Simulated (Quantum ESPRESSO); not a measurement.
# Angle-resolved view of monolayer P, part 5 of 5

How far below the vacuum do the levels of monolayer P lie, and where along the normal do they sit?

Quantum ESPRESSO 7.5; DFT, PBEsol, plane waves, ultrasoft GBRV pseudopotentials, scalar-relativistic.

So far: Set-up; Relaxing the atoms; Self-consistent run; Planar potential and vacuum level; Projected DOS and spectra; Bands by layer.

## (6) Bands by layer (continued)

A(k,E), total over k along the path and E. Zero: valence-band maximum.

Values in eV⁻¹, 12 rows by 16 columns, each cell a mean:
```
2.60 1.14 1.06 1.25 1.27 1.05 1.10 1.15 1.98 2.09 1.32 0.37 1.94 2.57 2.26 2.74
1.50 1.64 1.16 0.93 1.15 0.44 1.78 1.38 1.51 0.97 1.84 1.74 0.86 0.69 1.57 1.78
0.79 1.42 1.77 1.20 0.77 1.63 1.37 2.54 1.93 1.33 0.17 0.14 0.09 0.09 0.14 0.42
0.17 0.26 0.32 1.32 1.00 0.37 0.54 0.30 0.40 0.18 0.08 0.08 0.06 0.07 0.11 0.14
0.87 0.93 0.97 0.62 0.65 0.93 0.48 0.13 0.14 0.17 0.18 0.18 0.12 0.16 0.94 0.99
1.03 0.82 1.35 0.89 0.70 0.87 1.09 0.76 1.02 1.76 1.76 1.76 1.69 1.73 1.11 1.11
1.89 1.67 0.84 1.21 1.16 0.58 1.23 2.20 1.50 0.28 0.18 0.18 0.34 0.56 0.41 0.94
2.13 1.65 0.94 0.64 0.41 0.82 0.99 1.14 1.54 0.96 0.14 0.11 1.00 1.66 1.89 2.96
0.30 1.04 1.81 1.54 1.55 1.01 0.66 0.45 0.39 1.16 1.25 0.84 1.03 0.17 1.18 0.24
0.06 0.12 0.42 1.08 1.64 1.98 1.68 1.60 1.69 1.77 2.45 2.65 0.33 0.80 0.70 0.06
0.03 0.07 0.66 0.92 0.85 0.96 0.32 0.12 0.12 0.26 0.34 0.57 1.70 1.18 0.07 0.03
0.02 0.49 0.38 0.08 0.07 0.20 0.47 0.04 0.04 0.05 0.06 0.07 0.13 0.09 0.03 0.02
```
Columns: k along the path (Å⁻¹) from 0 to 3.33; rows upwards: E (eV) from -7.34 to 3.60.

A(k,E), top over k along the path and E. Zero: valence-band maximum.

Ten even steps from '0' (0.00 eV⁻¹) to '9' (0.74 eV⁻¹), each cell a mean:
```
830001111121104884220002568879
242100121012242136621137643331
113112101002331131278862012331
554520010103523401311100000025
012353210252145322000000000000
000014444311211230000000000000
000001321100000000000000000000
012003444420000000000000000000
110232000133000000000000000221
200340000002310002345521124223
112313222232242267665578751000
034112331111247720000001100000
341000001111234310000000122213
722100000111121241000001466899
242211100001100014100003100221
013432111111000001420031000100
000124344200122110033310001000
000000111333211122235500011000
000001223431000000111132120000
000012110010000000000002200000
000110000001000000000000000000
000100000001000000000000000000
```
Columns: k along the path (Å⁻¹) from 0 to 3.33; rows upwards: E (eV) from -7.34 to 3.60.

A(k,E), middle over k along the path and E. Zero: valence-band maximum.

Ten even steps from '0' (0.00 eV⁻¹) to '9' (0.89 eV⁻¹), each cell a mean:
```
621123322231101322251014633346
233321143122121035631126765321
112122215103221121476651113531
334520021302422302511100000023
012343310241256436100000000000
000002211123221341000000000000
000000111000000000000000000000
022002333210000000000000000000
220121000122000000000000000342
610220000001200001122210014457
222211100112231244332234431001
144211110001246610000000100000
664000001001134410000000022125
645310000010132351000001555698
132543310002310014100004200331
002341122232100001420042000300
000124446511346631144420003100
000001211466654577658710023000
000001334443210001331252240000
000013211010000000000013310000
000110000000000000000000000000
000100000000000000000000000000
```
Columns: k along the path (Å⁻¹) from 0 to 3.33; rows upwards: E (eV) from -7.34 to 3.60.

Peaks of A(k,E) at the labelled points: for each region the eleven nearest the zero at most, each over 6 % of that point's highest, and the highest may be left out; weight and spread sum the levels within three half widths or 0.3 eV, so near peaks share levels. Peaks of the spectral function, the first 40 of 71 rows:

```tsv
point	weight on	E (eV)	A (1/eV)	weight near the peak	rms spread of levels (eV)
X	total	-3.16	4.703	4	0.223
X	total	-2.72	4.721	4	0.223
X	total	-1.04	4.321	2	0
X	total	1.94	4.352	2	0
X	total	3.3	5.097	4	0.161
X	total	3.6	5.084	4	0.161
X	top	-3.16	1.049	0.606	0.181
X	top	-2.74	0.379	0.606	0.181
X	top	-1.04	0.407	0.187	0
X	top	1.94	0.642	0.295	0
X	top	3.6	1.14	0.672	0.139
X	middle	-3.16	0.977	0.771	0.222
X	middle	-2.72	0.844	0.771	0.222
X	middle	-1.04	1.235	0.576	0
X	middle	1.94	0.514	0.234	0
X	middle	3.3	0.751	0.52	0.157
X	middle	3.6	0.572	0.52	0.157
Γ	total	-4.8	2.517	2	0.188
Γ	total	-4.44	2.544	2	0.188
Γ	total	-3.66	2.283	1	0
Γ	total	-1.9	4.271	2	0.014
Γ	total	0	2.293	1	0
Γ	total	0.72	2.387	1	0
Γ	total	1.32	2.344	1	0
Γ	total	2.54	2.281	1	0
Γ	total	3.38	2.326	1	0
Γ	top	-4.8	0.269	0.264	0.181
Γ	top	-4.44	0.394	0.264	0.181
Γ	top	-3.68	0.138	0.054	0
Γ	top	-1.9	0.558	0.26	0.013
Γ	top	0	0.512	0.225	0
Γ	top	0.72	0.591	0.26	0
Γ	top	1.32	0.284	0.112	0
Γ	top	2.54	0.243	0.105	0
Γ	top	3.38	0.135	0.045	0
Γ	middle	-5.86	0.637	0.292	0
Γ	middle	-4.8	0.61	0.318	0.133
Γ	middle	-3.66	0.487	0.22	0
Γ	middle	-1.9	0.321	0.147	0.014
Γ	middle	0	0.516	0.233	0
```

States with weight above 0.08 nearest the zero at X of the zone, within the window kept, -7.4 to 3.6 eV (levels that the program groups as degenerate share a row):

```tsv
E (eV)	weight, total	weight, top	weight, middle
-3.16	2.00	0.48	0.42
-2.72	2.00	0.13	0.35
-1.04	2.00	0.19	0.58
1.93	2.00	0.29	0.23
3.29	2.00	0.17	0.31
3.61	2.00	0.50	0.21
```

States with weight above 0.08 nearest the zero at Γ of the zone, within the window kept, -7.4 to 3.6 eV (levels that the program groups as degenerate share a row):

```tsv
E (eV)	weight, total	weight, top	weight, middle
-4.81	1.00	0.10	0.27
-4.44	1.00	0.17	0.05
-3.67	1.00	0.05	0.22
-1.92	1.00	0.17	0.06
-1.89	1.00	0.09	0.08
0.00	1.00	0.23	0.23
0.71	1.00	0.26	0.10
1.31	1.00	0.11	0.21
2.53	1.00	0.10	0.14
3.38	1.00	0.04	0.26
```

States with weight above 0.08 nearest the zero at Y of the zone, within the window kept, -7.4 to 3.6 eV (levels that the program groups as degenerate share a row):

```tsv
E (eV)	weight, total	weight, top	weight, middle
-4.84	2.00	0.15	0.63
-2.77	2.00	0.21	0.37
-2.10	2.00	0.44	0.44
1.26	2.00	0.24	0.34
1.83	2.00	0.24	0.26
3.48	2.00	0.50	0.20
```

States with weight above 0.08 nearest the zero at S of the zone, within the window kept, -7.4 to 3.6 eV (levels that the program groups as degenerate share a row):

```tsv
E (eV)	weight, total	weight, top	weight, middle
-5.10	2.00	0.22	0.40
-5.01	2.00	0.24	0.35
-1.37	2.00	0.49	0.30
2.35	2.00	0.47	0.45
```

## (7) Outcome

| Quantity | Value |
| --- | --- |
| ionisation potential | 4.90 eV |
| electron affinity (Kohn–Sham) | 4.19 eV |

**Reading.** The valence top of monolayer P lies 4.90 eV below the vacuum and the lowest empty level 4.19 eV. The gap on the path is nearly direct (the least direct gap, at Γ, is within 0.03 eV). At 21.2 eV the valence spectrum has its highest listed peaks within 10.8 eV at 1.6 eV (P 3p), 3.4 eV (P 3p), 4.0 eV (P 3p), 5.1 eV (P 3p) and 5.8 eV (P 3p). At 1486.7 eV the valence spectrum has its highest listed peaks within 15.2 eV at 1.6 eV (P 3s), 3.4 eV (P 3p), 8.6 eV (P 3s), 9.3 eV (P 3s) and 12.4 eV (P 3s). The shell named is the one with most of the intensity, cross sections included, not always the one with most states there. In the main run, from 1486.7 eV towards hard X-rays the P 3s share grows by 19 points, as its cross section falls more slowly with photon energy than those of the shells it gains on. The in-plane lattice is the parent's, not this functional's own, and band edges are sensitive to such strain. The affinity uses the Kohn–Sham gap, which is too small, so the true affinity is lower and the true ionisation potential usually higher.

Measured cost of this study's runs, whether or not they are used above (P, 4 atoms, cutoff 544.2 eV), on shared hosts:

| program | run | level | k-mesh | hardware | wall time |
| --- | --- | --- | --- | --- | --- |
| Quantum ESPRESSO's pw.x | relaxation of atoms | PBEsol+D3(BJ) | 6×6×1 | 4 MPI ranks of Intel Xeon Platinum 8375C at 2.90GHz (Ice Lake) | 49 s |
| Quantum ESPRESSO's pw.x | SCF | PBEsol | 6×8×1 | 4 MPI ranks of Intel Xeon Platinum 8375C at 2.90GHz (Ice Lake) | 19 s |
| Quantum ESPRESSO's pp.x and average.x | post-processing | PBEsol | 6×8×1 | 1 thread of Intel Xeon Platinum 8375C at 2.90GHz (Ice Lake) | 2.7 s |
| Quantum ESPRESSO's projwfc.x | projections | PBEsol | 6×8×1 | 4 MPI ranks of Intel Xeon Platinum 8375C at 2.90GHz (Ice Lake) | 1.3 s |
| Quantum ESPRESSO's pw.x | bands at fixed density | PBEsol | – | 4 MPI ranks of Intel Xeon Platinum 8375C at 2.90GHz (Ice Lake) | 41 s |

Each time is that of one step. Some steps read the files of earlier runs, which need not all be listed here.

[Logs are printed without paths, hosts, clocks, repeated set-up lines and the standing remarks that a program may print on its own settings, such as how far it seeks lower states.]

[Hosts, paths, dates, database ids (printed as entryN), source tags and the programs' standing remarks are cut or masked in the printed files.]

[Maps of the electrostatic potential energy from the unnamed code leave out the sawtooth potential of an applied field or a dipole correction, so their vacuum need not be flat; work functions include it.]
